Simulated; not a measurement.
# Zr3N4 (I-43d): G0W0 under other settings

A base run on Zr3N4 (I-43d), then changed inputs.

Program: an electronic-structure code. Level of theory: G0W0 on PBE, plane waves, PAW; PAW set soft_1. Results are calculated unless marked as measured.

## Step 1: Set-up

Symmetry: I-43d, No. 220, cubic system. The conventional cell has a = 6.740 Å, b = 6.740 Å, c = 6.740 Å, α = 90.00°, β = 90.00°, γ = 90.00°. Nearest to Zr lie 8 N at 2.19 to 2.49 Å. N has 6 Zr at 2.19 to 2.49 Å nearest. Farther neighbours and most contacts between anions are not listed.

Coordinates:

```cif
data_structure
_symmetry_space_group_name_H-M 'I-43d'
_symmetry_Int_Tables_number 220
_cell_length_a 6.7400
_cell_length_b 6.7400
_cell_length_c 6.7400
_cell_angle_alpha 90.000
_cell_angle_beta 90.000
_cell_angle_gamma 90.000
_cell_volume 306.18
loop_
_atom_site_label
_atom_site_type_symbol
_atom_site_symmetry_multiplicity
_atom_site_Wyckoff_symbol
_atom_site_fract_x
_atom_site_fract_y
_atom_site_fract_z
_atom_site_occupancy
Zr1 Zr 12 a 0.37500 0.00000 0.25000 1
N1 N 16 c 0.06300 0.06300 0.06300 1
```

The cell and positions come from the Crystallography Open Database and are kept as given unless a step says otherwise.

## Step 2: The base run: 2×2×2 mesh, 390 empty bands, screening to 108 eV, PAW set soft_1 files

Now the one-shot GW correction: screening in the RPA, then the self-energy of the levels asked for. This step takes PAW set soft_1 files.

File input.yaml:

```yaml
crystal:
  lattice:
    - [-3.37, 3.37, 3.37]
    - [3.37, -3.37, 3.37]
    - [3.37, 3.37, -3.37]
  atoms:
    - { symbol: Zr, position: [0.25, 0.625, 0.375] }
    - { symbol: Zr, position: [0.375, 0.25, 0.625] }
    - { symbol: Zr, position: [0.75, 0.875, 0.125] }
    - { symbol: Zr, position: [0.125, 0.75, 0.875] }
    - { symbol: Zr, position: [0.625, 0.375, 0.25] }
    - { symbol: Zr, position: [0.875, 0.125, 0.75] }
    - { symbol: "N", position: [0.126, 0.126, 0.126] }
    - { symbol: "N", position: [0.874, 0.5, 0.0] }
    - { symbol: "N", position: [0.5, 0.0, 0.374] }
    - { symbol: "N", position: [0.0, 0.874, 0.5] }
    - { symbol: "N", position: [0.374, 0.5, 0.0] }
    - { symbol: "N", position: [0.626, 0.626, 0.626] }
    - { symbol: "N", position: [0.0, 0.374, 0.5] }
    - { symbol: "N", position: [0.5, 0.0, 0.874] }
kpoints:
  mp_grid: { grid: [2, 2, 2] }
hamiltonian:
  xc: pbe
  pseudopotentials: { kind: paw, paw: { folder: soft_1 } }
scf:
  occupations: { method: fixed }
gw:
  n_empty_bands: 390
  ecut_chi: 108
  qp_bands: [v4, c4]
  qp_kpoints: band_edges
  screening: { model: contour_deformation }
```

On the command line:

```bash
dft run input.yaml --threads 2 --pin off --max-ram 73728MiB --backend cuda --events-out ev --progress --plain --runs-dir out --devices 1 --max-vram 13GiB
```

Numbers of over 12 decimals in the logs are rounded to 6 here.

The program printed:

```text
GPUs: using 1 of 1 available (devices: 1).
Engine: dft, x86_64-unknown-linux-gnu
Pseudopotentials: kind: paw
Pseudopotential: Zr, paw, valence charge 12, recommended cutoff 420 eV (normal), soft_1/Zr.paw
Pseudopotential: N, paw, valence charge 5, recommended cutoff 420 eV (normal), soft_1/N.paw
Functional definition: PBE
  parameter kappa = 0.804
  parameter beta = 0.066725
  exchange = pbe_x(kappa = kappa, mu = beta*pi^2/3)
  correlation = pbe_c(beta = beta)
device memory: the entry about to start is reckoned to put 2.4 GiB on a device that reports 66.9 GiB free (of which the cap on the GPU budget leaves the run 13.0 GiB)
GPU FFT provider: cuFFT
GPU libraries: cuBLAS 13.8.2, cuFFT 12.4.0, cuSOLVER 12.3.4
Crystal: 14 atoms, lattice volume = 153.091 Å³
Basis set: ecut = 420 eV, 3043 PW (Γ)
Bands: 70, of which v1, the nominal top of the filled ones, is band 56 counted from 1 (55 counted from 0)
Symmetry: 24 space group operations
Space group: I-43d (ITA 220), of the structure as read, at distance tolerance 5.3e-5 Å
k-points: 3 of 8
Non-local potential: Zr, projectors of the file, l = 0: 3, l = 1: 2, l = 2: 2, l = 3: 1
Non-local potential: N, projectors of the file, l = 0: 2, l = 1: 2, l = 2: 1
PAW form: soft (Blöchl's): semilocal exchange-correlation on the pseudo side does not see the compensation charge
PAW one-centre angular grid: Zr, 590 points (default); XC on 64 Gauss nodes
PAW one-centre angular grid: N, 110 points (default); XC on 64 Gauss nodes
Initial density: superposition of atomic densities (chi_scale 0.1, normalization cell, long waves kept (reshape's long-wave potential 0.00 eV rms))
Initial wavefunctions: pseudopotential atomic-orbital guess
GPU buffer pool allocated for 64000 grid points (all kernels)
GPU transforms: local potential and band sums: pruned to the plane-wave sphere, on 40×40×40
Functional: x = pbe(κ = 0.804, μ = 0.219515), c = pbe(β = 0.066725)
SCF iter   1: F=—  HF=-28197.855733 eV  |F-HF|=—  |Δ(HF+E_count)|=         —  Δρ=7.55e-2  dr2=1.05e1  ethr=3.10e-3  ⟨swp⟩=4.0  Hψ=668  notcnv=0  defer=25
preconditioner: auto → Resta (q_TF=auto, 2.590 Å⁻¹)  ε∞=4.1  [insulator: Δε(μ)=1.594 eV  Ē_g=16.976 eV  n_scr=42 (ndim 8)  ℏωp=30.0 eV  f_vac=0.000  ε∞_Penn≈4.1]
SCF iter   2: F=—  HF=-28195.903484 eV  |F-HF|=—  |Δ(HF+E_count)|=    1.95e0  Δρ=3.80e-2  dr2=1.09e0  ethr=3.10e-3  ⟨swp⟩=2.7  Hψ=361  notcnv=0  defer=26
SCF iter   3: F=—  HF=-28195.813878 eV  |F-HF|=—  |Δ(HF+E_count)|=   8.96e-2  Δρ=1.84e-2  dr2=2.86e-1  ethr=9.73e-4  ⟨swp⟩=2.0  Hψ=269  notcnv=0  defer=30
SCF iter   4: F=—  HF=-28195.832660 eV  |F-HF|=—  |Δ(HF+E_count)|=   1.88e-2  Δρ=5.83e-3  dr2=3.01e-2  ethr=2.55e-4  ⟨swp⟩=2.0  Hψ=195  notcnv=0  defer=32
[...]
NSCF: frozen V_eff on 3 k-points
G₀W₀ screening: q 1/3
[... further progress lines ...]
device memory: the entry about to start is reckoned to put 1.0 GiB on a device that reports 50.2 GiB free (of which the cap on the GPU budget leaves the run 13.0 GiB)
NSCF: frozen V_eff on 1 k-points
SCF converged after 8 iterations
Free energy (F): -28195.837629 eV
Harris-Foulkes:  -28195.837629 eV  (|F-HF|=8.91e-10)
Internal energy: -28195.837629 eV  (E = F + TS)
E sigma→0 (E₀):  -28195.837629 eV
Fermi energy:    16.199450 eV
--- Per-component energies (eV) ---
  E_band       = -89.960801
  E_kinetic    = 2944.697358
  E_local      = -3616.092834  (includes V_loc(G=0)·N_el)
  E_nonlocal   = 716.076803
  E_hartree    = 1154.106674
  E_xc         = -1419.379691
  E_vxc        = -1720.474322  (∫ρ·V_xc dr)
  E_paw        = -18802.787959  (= ΣΔE_a)
  E_vpaw       = -722.388697  (= ΣTr[D̂ρ^β])
  E_aug_tail   = 0.006330  (compensation charges beyond the density's cutoff)
  E_ewald      = -9172.464309
  E_smearing   = -0.000000  (= −TS)
  E_closure    = 0.000000  (closes the sum)
  Σ components = -28195.837629   (vs F -28195.837629, Δ=0.00e0)
--- Band table (eV) ---
  k-point 0: bands = [... 52 lower, 14.9539, 16.1994, 16.1994, 16.1994, 16.8888, 16.8888, 17.7017, 17.7017, ... 10 higher]
  k-point 1: bands = [... 52 lower, 14.6718, 14.6718, 15.2936, 15.2936, 18.4568, 18.4568, 18.5408, 18.5408, ... 10 higher]
  k-point 2: bands = [... 52 lower, 15.6443, 15.6443, 15.6443, 15.6443, 19.6007, 19.6007, 19.6007, 19.6007, ... 10 higher]
--- G₀W₀: contour deformation, 7 samples at zero and on the imaginary axis and 1 off it, 8 q-points, 390 empty bands' worth ---
  eigenvalues of the whole cell's RPA ε∞ on this k-mesh (on a slab, of 1 + 4πα/V) = 12.7583, 12.7583, 12.7583; static W/v taken at q = 0 is 0.078380
  bands read: the sum over 446 bands ends inside a degenerate multiplet in 2 slots, whose members it reads at an even weight; the widest, k=2: bands 445 to 450 (counted from 1) at 2/6 each
  gw.qp_kpoints: band_edges: 3 of 3 stored k-points solved, in 1 pass; an edge of the gap read off the rows below is read off those points alone
    ik  band        ε_KS         Σx   Σc(E_QP)       V_xc       Z   E_QP_lin       E_QP  E_QP is
     0    53     14.9539   -21.1419     3.2626   -17.8441  0.7463    14.9187    14.9187  root
     0    54     16.1994   -21.3367     2.8888   -18.5432  0.7530    16.2946    16.2948  root
     0    55     16.1994   -21.3367     2.8888   -18.5432  0.7530    16.2946    16.2948  root
     0    56     16.1994   -21.3367     2.8888   -18.5432  0.7530    16.2946    16.2948  root
     0    57     16.8888   -10.8865    -4.6328   -16.0250  0.7900    17.3983    17.3945  root
     0    58     16.8888   -10.8865    -4.6328   -16.0250  0.7900    17.3983    17.3945  root
     0    59     17.7017   -11.1857    -4.8396   -16.5955  0.7862    18.2774    18.2720  root
     0    60     17.7017   -11.1857    -4.8396   -16.5955  0.7862    18.2774    18.2720  root
[...]
2    57     19.6007   -12.3839    -4.9710   -18.0410  0.7602    20.2996    20.2867  root
     2    58     19.6007   -12.3839    -4.9710   -18.0410  0.7602    20.2996    20.2867  root
     2    59     19.6007   -12.3839    -4.9710   -18.0410  0.7602    20.2996    20.2867  root
     2    60     19.6007   -12.3839    -4.9710   -18.0410  0.7602    20.2996    20.2867  root
```

It took 7.2 s on 1 × NVIDIA H100 80GB HBM3 (shared by 6 runs) with 2 threads of AMD EPYC 7R13 (Zen 3), shared host; peak memory 1.2 GiB; 5.8 s of CPU time.

This step gave:

- bands summed: 446
- RPA ε∞ on this mesh (eigenvalues): 12.76, 12.76, 12.76
- plane waves in the screening matrix: 381
- q-points in the mesh: 8
- G0W0 gap on the mesh: 1.100 eV
- k of the valence top: 0, 0, 0
- k of the conduction bottom: 0, 0, 0
- starting gap on the mesh: 0.6894 eV
- Z at the valence top: 0.7530
- Z at the conduction bottom: 0.7900
- least direct G0W0 gap on the computed points: 1.100 eV

The gap on the mesh goes from 0.69 eV to 1.10 eV, a correction of +0.41 eV. Between the two edge states, bare exchange in place of the xc potential would open the gap by 7.93 eV, and correlation takes back 7.52 eV.

## Step 3: Variant: fewer bands

Edit input.yaml of step 2 so:

```diff
@@ -28,4 +28,4 @@
 gw:
-  n_empty_bands: 390
-  ecut_chi: 108
+  n_empty_bands: 115
+  ecut_chi: 60
   qp_bands: [v4, c4]
```

The program printed:

```text
GPUs: using 1 of 1 available (devices: 1).
[...]
GPU FFT provider: cuFFT
GPU libraries: cuBLAS 13.8.2, cuFFT 12.4.0, cuSOLVER 12.3.4
Crystal: 14 atoms, lattice volume = 153.091 Å³
Basis set: ecut = 420 eV, 3043 PW (Γ)
Bands: 70, of which v1, the nominal top of the filled ones, is band 56 counted from 1 (55 counted from 0)
Symmetry: 24 space group operations
[...]
k-points: 3 of 8
[...]
GPU buffer pool allocated for 64000 grid points (all kernels)
[...]
SCF iter   1: F=—  HF=-28197.855733 eV  |F-HF|=—  |Δ(HF+E_count)|=         —  Δρ=7.55e-2  dr2=1.05e1  ethr=3.10e-3  ⟨swp⟩=4.0  Hψ=668  notcnv=0  defer=25
[...]
SCF iter   8: F=-28195.837629 eV  HF=-28195.837629 eV  |F-HF|=8.91e-10  |Δ(HF+E_count)|=   1.32e-8  Δρ=1.89e-6  dr2=3.37e-9  ethr=8.93e-11  ⟨swp⟩=9.3  Hψ=702  notcnv=0
SCF 1 converged in 8 iterations: F = -28195.837629 eV  dr2 = 3.37e-9
[...]
NSCF: frozen V_eff on 3 k-points
[...]
G₀W₀ screening: q 1/3
[... further progress lines ...]
[...]
SCF converged after 8 iterations
Free energy (F): -28195.837629 eV
[...]
Internal energy: -28195.837629 eV  (E = F + TS)
E sigma→0 (E₀):  -28195.837629 eV
Fermi energy:    16.199450 eV
[...]
--- Band table (eV) ---
  k-point 0: bands = [... 52 lower, 14.9539, 16.1994, 16.1994, 16.1994, 16.8888, 16.8888, 17.7017, 17.7017, ... 10 higher]
  k-point 1: bands = [... 52 lower, 14.6718, 14.6718, 15.2936, 15.2936, 18.4568, 18.4568, 18.5408, 18.5408, ... 10 higher]
  k-point 2: bands = [... 52 lower, 15.6443, 15.6443, 15.6443, 15.6443, 19.6007, 19.6007, 19.6007, 19.6007, ... 10 higher]
[...]
0    53     14.9539   -21.1419     3.7890   -17.8441  0.7539    15.4414    15.4451  root
     0    54     16.1994   -21.3367     3.4736   -18.5432  0.7614    16.8741    16.8795  root
     0    55     16.1994   -21.3367     3.4736   -18.5432  0.7614    16.8741    16.8795  root
     0    56     16.1994   -21.3367     3.4736   -18.5432  0.7614    16.8741    16.8795  root
     0    57     16.8888   -10.8865    -4.0892   -16.0250  0.7956    17.9556    17.9381  root
     0    58     16.8888   -10.8865    -4.0892   -16.0250  0.7956    17.9556    17.9381  root
     0    59     17.7017   -11.1857    -4.2760   -16.5955  0.7921    18.8577    18.8355  root
     0    60     17.7017   -11.1857    -4.2760   -16.5955  0.7921    18.8577    18.8355  root
[...]
2    57     19.6007   -12.3839    -4.3660   -18.0410  0.7675    20.9268    20.8918  root
     2    58     19.6007   -12.3839    -4.3660   -18.0410  0.7675    20.9268    20.8918  root
     2    59     19.6007   -12.3839    -4.3660   -18.0410  0.7675    20.9268    20.8918  root
     2    60     19.6007   -12.3839    -4.3660   -18.0410  0.7675    20.9268    20.8918  root
```

The job ended after 5.6 s (1 × NVIDIA H100 80GB HBM3 (shared by 6 runs) with 2 threads; peak memory 1.1 GiB).

Against the base:

```
              setting  base  variant
          empty bands   390      115
screening cutoff (eV)   108       60
```

```
                                    quantity  variant   base
                    starting gap on the mesh    0.689  0.689
                        G0W0 gap on the mesh    1.059  1.100
least direct G0W0 gap on the computed points    1.059  1.100
                        Z at the valence top    0.761  0.753
                  Z at the conduction bottom    0.796  0.790
```

(Continued in part 2 of 2.)

[Paths, hosts, dates, memory and timing lines, banners, echoed tables and standing remarks are left out of the program output.]

[Logs are printed without paths, hosts, clocks, repeated set-up lines and the standing remarks that a program may print on its own settings, such as how far it seeks lower states.]

[Runs of the session that timed out or met a known fault of the program may be left out.]

[Cells called generated may have been cut or substituted from an entry of the Crystallography Open Database or the Materials Project.]

[Hosts, paths, dates, database ids (printed as entryN), source tags and the programs' standing remarks are cut or masked in the printed files.]
